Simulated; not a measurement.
# K3LuV2O8: valence-band photoemission, part 2 of 4

Aim: the valence spectrum of K3LuV2O8 from He I to hard X-rays, and which orbitals make each feature. Spin–orbit coupling is left out of the bands throughout.

DFT, PBE, plane-wave PAW, default files, scalar-relativistic (the session's first sound run).

So far: The structure; The base run.

## (2) The base run (continued)

Maxima picked by a test of local sharpness, so broad peaks and shoulders can be missing; peaks within 0.45 eV of a curve's cut are left out. Valence peaks, by row:

```
photon energy (eV)  binding energy (eV)  height (% of the maximum within 13 eV)  main shell  its share (%)
              21.2                  2.9                                   98.75        O 2p          75.13
              21.2                  1.6                                   78.91        O 2p          87.23
              21.2                 1.15                                   81.04        O 2p          91.81
              21.2               0.2003                                     100        O 2p          98.48
                60                23.85                                   6.568       Lu 5p          88.74
                60                 15.7                                   17.11        O 2s          80.85
                60                 11.2                                   13.38        K 3p          88.86
                60                 2.85                                     100        O 2p          62.74
                60                 1.55                                   91.15        O 2p          63.38
                60               0.2003                                   86.28        O 2p          96.24
              1487                23.85                                   4.763       Lu 5p          91.08
              1487                 15.7                                   5.983        O 2s          90.66
              1487                 11.2                                   9.546        K 3p          96.45
              1487                 1.55                                     100       Lu 4f          98.73
              5415                27.65                                   24.12        K 3s          86.43
              5415                23.85                                   49.16       Lu 5p           95.6
              5415                15.75                                   19.45        O 2s          86.86
              5415                 11.2                                   19.61        K 3p          93.54
              5415                 1.55                                     100       Lu 4f          97.36
```

The intensity has structure finer than the step of the table below, so its rows give means over 2 eV, whole bins alone (the curve runs from -29.5 to 1.42 eV). Peaks (eV: height): V L-alpha -2.9: 100.0; O K -0.5: 99.8; O K, E along x -0.5: 105; O K, E along y -0.5: 105; O K, E along z -1.4: 111.

Shapes are the site's partial DOS without matrix elements, which overweights lines from ligand s bands. Intensity against emission energy less the core level's binding energy, zero at the valence-band maximum; means over each step; values in % of the unpolarised maximum:

```
emission energy less the core level's binding energy (eV)  V L-alpha     O K  O K, E along x  O K, E along y  O K, E along z
                                                      -28     0.0799  0.0654          0.0608          0.0608          0.0748
                                                      -26      0.100   0.118           0.114           0.114           0.126
                                                      -24      0.152   0.301           0.294           0.294           0.313
                                                      -22      0.200   0.150           0.148           0.148           0.155
                                                      -20      0.371  0.0919          0.0914          0.0914          0.0929
                                                      -18       1.27   0.117           0.118           0.118           0.114
                                                      -16       6.34   0.227           0.231           0.231           0.220
                                                      -14       2.74   0.203           0.195           0.195           0.218
                                                      -12      0.907   0.532           0.468           0.468           0.661
                                                      -10      0.670   0.546           0.495           0.495           0.646
                                                       -8      0.723   0.627           0.633           0.633           0.616
                                                       -6       1.98    1.75            1.80            1.80            1.63
                                                       -4       37.4    33.3            35.3            35.3            29.3
                                                       -2       52.8    93.3            89.8            89.8             100
                                                        0       5.43    60.7            61.9            61.9            58.5
```

Window up to 11.0 eV. Shell moments, by row:

| element | shell | occupied states an atom | centre of occupied part (eV) | rms width of occupied part (eV) | centre up to the window's top (eV) | rms width up to the window's top (eV) |
| --- | --- | --- | --- | --- | --- | --- |
| Lu | 6s | 0.3823 | -10.14 | 6.618 | 2.468 | 9.517 |
| Lu | 5p | 5.708 | -23.85 | 0.02428 | -23.85 | 0.02428 |
| Lu | 6p* | 0.3413 | -8.694 | 6.919 | 8.149 | 5.298 |
| Lu | 5d | 1.718 | -6.237 | 6.296 | 4.413 | 6.655 |
| Lu | 4f | 13.99 | -1.559 | 0.5997 | -1.553 | 0.6343 |
| V | 4s | 0.3534 | -12.71 | 6.408 | 1.757 | 10.27 |
| V | 4p* | 0.2795 | -6.868 | 6.777 | 8.491 | 4.475 |
| V | 3d | 3.417 | -4.155 | 4.08 | 1.836 | 5.09 |
| K | 3s | 1.974 | -27.73 | 0.1887 | -27.73 | 0.1887 |
| K | 4s | 0.2056 | -9.526 | 8.025 | 5.765 | 6.586 |
| K | 3p | 5.915 | -11.26 | 0.3536 | -11.26 | 0.3536 |
| K | 4p* | 0.1297 | -1.809 | 1.04 | 9.179 | 2.299 |
| O | 2s | 1.747 | -15.51 | 2.246 | -13.52 | 6.732 |
| O | 2p | 4.886 | -1.854 | 1.793 | -0.6478 | 3.309 |

Shapes are the site's partial DOS without matrix elements, which overweights lines from ligand s bands. Emission peaks, by row:

```
          line  energy (eV)  height (%)
     V L-alpha        -15.6        8.28
     V L-alpha         -2.9         100
           O K         -2.7       94.54
           O K         -1.3        96.5
           O K      -0.4503         100
O K, E along x        -2.75       95.91
O K, E along x      -0.4503       104.9
O K, E along y        -2.75       95.91
O K, E along y      -0.4503       104.9
O K, E along z        -1.35       111.3
O K, E along z      -0.4003       90.44
```

Broadened DOS, unweighted empty DOS against E, zero at the valence-band maximum; read off at these points:

```
E (eV)  broadened DOS, unweighted empty DOS (states/eV/cell)
 -0.93                                                     0
 -0.63                                                     0
 -0.33                                                     0
 -0.03                                                     0
  0.27                                                     0
  0.57                                                     0
  0.87                                                     0
  1.17                                                     0
  1.47                                                     0
  1.77                                                     0
  2.17                                                     0
  2.47                                                     0
  2.77                                                2.8e-4
  3.07                                                0.0352
  3.37                                                 0.850
  3.67                                                  4.96
  3.97                                                  10.1
  4.07                                                  10.7
  4.27                                                  8.51
  4.57                                                  2.50
  4.87                                                  3.19
  5.17                                                  8.57
  5.47                                                  13.7
  5.57                                                  13.8
  5.77                                                  11.3
  6.07                                                  4.25
  6.37                                                  1.36
  6.67                                                  1.30
  6.97                                                  1.74
  7.27                                                  3.32
  7.67                                                  11.1
  7.77                                                  12.1
  7.97                                                  10.9
  8.27                                                  9.54
  8.57                                                  10.8
  8.87                                                  9.76
  9.17                                                  9.08
  9.47                                                  8.11
  9.77                                                  8.88
 10.07                                                  8.96
 10.37                                                  11.2
```

Electrostatic potential energy in the ac plane at fractional y = 0.333, with atoms of V and K and O within 0.2 Å of it. With pseudopotentials it is smooth inside the atoms' cores, unlike the true potential.

Ten even steps from '_' (-36 eV) to '@' (11 eV), each cell a mean:
```
@@@@@@@@@@@@@@@@@@%%==++%%@@@@@@
@@@@@@@@@@@@@@@@@@@@@@@@@@@@@@@@
@@@@@@@@@@@@@@@@@@@@%%%%@@@@@@@@
@@@@@@@@@@@@@@@@%%##++++##%%@@@@
@@@@####@@@@@@@@##--____--##@@@@
@@++....**@@@@@@**..____..**@@@@
@@--____==@@@@@@##::____--##@@@@
@@**::::##@@@@@@%%**--==**%%@@@@
@@@@%%%%@@@@@@@@@@%%%%%%%%@@@@@@
@@@@@@@@@@@@@@@@@@@@@@@@@@@@@@@@
@@@@@@@@@@@@@@@@@@@@@@@@@@@@@@@@
@@@@@@@@@@@@@@@@@@%%%%%%@@@@@@@@
@@@@@@@@@@@@@@@@%%**====**%%@@@@
@@@@@@@@@@@@@@%%**--::::--##%%@@
@@@@@@@@@@@@@@%%++::----::**%%@@
@@@@@@@@@@@@@@@@**::::::::**@@@@
@@@@@@@@@@@@@@@@%%++----++%%@@@@
@@@@@@@@@@@@@@@@@@##----##@@@@@@
@@@@@@@@@@@@@@@@@@--____==@@@@@@
@@@@@@@@@@@@@@@@@@--____==@@@@@@
```
Columns run along a (5.9 Å; values clipped at the 3rd and 97th percentile), rows up along c (7.6 Å). Atoms in or near the plane, at fractional coordinates: V at (0.67, 0.25), K at (0.67, 0.71), O at (0.17, 0.67), O at (0.67, 0.04).

ELF of down spins in the ac plane at fractional y = 0.333, with atoms of V and K and O within 0.2 Å of it. It is the smooth field of the valence electrons, not physical close to the nuclei.

Values, 20 rows by 16 columns, each cell a mean:
```
0.01 0.01 0.01 0.01 0.01 0.01 0.03 0.23 0.62 0.81 0.84 0.84 0.79 0.57 0.20 0.02
0.01 0.01 0.02 0.02 0.01 0.01 0.01 0.06 0.22 0.38 0.47 0.46 0.36 0.20 0.05 0.01
0.04 0.08 0.10 0.10 0.08 0.04 0.01 0.01 0.04 0.11 0.17 0.16 0.10 0.04 0.01 0.01
0.24 0.42 0.51 0.50 0.40 0.21 0.03 0.04 0.34 0.64 0.74 0.74 0.61 0.29 0.03 0.04
0.53 0.74 0.79 0.79 0.71 0.46 0.08 0.12 0.70 0.86 0.82 0.83 0.85 0.62 0.09 0.10
0.68 0.81 0.68 0.71 0.80 0.61 0.13 0.16 0.78 0.85 0.66 0.70 0.86 0.70 0.12 0.16
0.71 0.79 0.51 0.56 0.80 0.65 0.15 0.11 0.71 0.86 0.78 0.80 0.86 0.63 0.09 0.19
0.62 0.80 0.77 0.78 0.79 0.56 0.13 0.04 0.45 0.79 0.86 0.85 0.76 0.38 0.04 0.16
0.34 0.63 0.74 0.73 0.59 0.29 0.06 0.01 0.09 0.35 0.54 0.52 0.31 0.07 0.02 0.07
0.06 0.19 0.32 0.30 0.17 0.06 0.04 0.04 0.03 0.02 0.04 0.04 0.02 0.03 0.04 0.04
0.09 0.04 0.04 0.04 0.04 0.11 0.24 0.31 0.20 0.07 0.03 0.03 0.09 0.22 0.31 0.23
0.35 0.10 0.03 0.03 0.13 0.39 0.58 0.60 0.40 0.12 0.05 0.06 0.15 0.44 0.61 0.57
0.54 0.18 0.03 0.04 0.23 0.58 0.73 0.73 0.41 0.16 0.34 0.31 0.17 0.47 0.73 0.72
0.56 0.17 0.03 0.03 0.23 0.60 0.75 0.70 0.29 0.44 0.73 0.71 0.38 0.35 0.72 0.74
0.45 0.12 0.02 0.02 0.16 0.49 0.65 0.51 0.22 0.64 0.72 0.73 0.58 0.24 0.54 0.65
0.24 0.06 0.01 0.01 0.08 0.27 0.39 0.23 0.14 0.57 0.70 0.70 0.50 0.14 0.25 0.39
0.06 0.02 0.01 0.01 0.02 0.07 0.11 0.09 0.13 0.27 0.41 0.40 0.25 0.12 0.10 0.11
0.01 0.00 0.00 0.00 0.01 0.01 0.05 0.18 0.48 0.64 0.66 0.66 0.62 0.44 0.16 0.04
0.01 0.00 0.01 0.01 0.00 0.01 0.06 0.35 0.71 0.79 0.54 0.59 0.79 0.67 0.31 0.04
0.00 0.01 0.01 0.01 0.01 0.01 0.05 0.36 0.73 0.81 0.59 0.63 0.81 0.69 0.31 0.03
```
Columns run along a (5.9 Å), rows up along c (7.6 Å). Atoms in or near the plane, at fractional coordinates: V at (0.67, 0.25), K at (0.67, 0.71), O at (0.17, 0.67), O at (0.67, 0.04).

ELF in the ac plane at fractional y = 0.333, with atoms of V and K and O within 0.2 Å of it. It is the smooth field of the valence electrons, not physical close to the nuclei.

Ten even steps from '0' (0.00) to '9' (0.86), each cell a mean:
```
0000000279999620
0000000024554200
0011000001111000
2455420037887300
6899850189999711
7978971199789811
8956971189999712
7989961059998401
3788630014663000
0233100000000000
0000012320000232
4100146641001576
6200268841331588
6100268835884488
5100157527886267
2000034216885124
0000001113442111
0000000257777510
0000000489669730
0000000489679730
```
Columns run along a (5.9 Å), rows up along c (7.6 Å). Atoms in or near the plane, at fractional coordinates: V at (0.67, 0.25), K at (0.67, 0.71), O at (0.17, 0.67), O at (0.67, 0.04).

The spectra weight each projected shell by its atomic cross section (Dirac–Hartree–Slater) and angular factor, for unpolarised light with the analyser at 54.7° from the beam. Broadening, on top of any smearing of the DOS itself: a Gaussian of 0.3 eV and a Lorentzian of 0.1 eV plus 0.08 times the binding energy (full widths), Fermi edge at 300 K. Curves are cut 10 eV under the photon energy, above any shell that the free atom's threshold puts out of reach, or at the lower edge of the window: 10.1 eV at 21.2 eV, 29.5 eV at 60 eV, 29.5 eV at 1486.7 eV and 29.5 eV at 5414.7 eV. A star in tables and legends marks shells that hold the states left over by the projection (0.4 % of the filled ones), a stand-in for orbitals that the files don't project on. Dipole terms alone, which is rough above 3 keV; no background, satellites or final-state effects.

How the area divides among the shells (%):

| shell | 21.2 eV | 60 eV | 1486.7 eV | 5414.7 eV |
| --- | --- | --- | --- | --- |
| Lu 5p | 0.0 | 4.4 | 8.2 | 35.5 |
| Lu 5d | 3.4 | 0.7 | 0.9 | 1.7 |
| Lu 4f | 1.0 | 6.4 | 61.7 | 24.1 |
| V 3d | 9.8 | 14.6 | 0.7 | 0.2 |
| K 3s | 0.0 | 2.0 | 7.5 | 18.1 |
| K 3p | 0.0 | 5.2 | 10.0 | 7.9 |
| O 2s | 0.0 | 9.2 | 9.0 | 11.1 |
| O 2p | 85.7 | 57.3 | 1.7 | 0.6 |

The starting moments died away, so the state found is non-magnetic.

Wall times in the study that this comes from, which may hold more runs than are used here (K3LuV2O8, 14 atoms, k-mesh 3×3×4, dense mesh 12×12×6), all on 4 threads of Arm Neoverse V2, shared host:

| run | level | cutoff | runs | wall time |
| --- | --- | --- | --- | --- |
| SCF, bands and DOS | PBE, spin-polarised | 420 eV | 1 | 100 s |
| SCF, bands and DOS | PBE+U, spin-polarised | 420 eV | 2 | 1.8 to 4.6 min each |
| SCF, bands and DOS | RPBE, spin-polarised | 420 eV | 1 | 99 s |
| SCF and DOS (altered settings) | PBE, spin-polarised | 350 eV | 1 | 1.7 min |

(Part 2 of 4 ends here.)

[Logs are printed without paths, hosts, clocks, repeated set-up lines and the standing remarks that a program may print on its own settings, such as how far it seeks lower states.]

[Hosts, paths, dates, database ids (printed as entryN), source tags and the programs' standing remarks are cut or masked in the printed files.]

[Maps of the electrostatic potential energy from the program leave out the sawtooth potential of an applied field or a dipole correction, so their vacuum need not be flat; work functions include it.]

[Peak lists hold at most the 14 tallest peaks of each spectrum; further lines can be left out.]
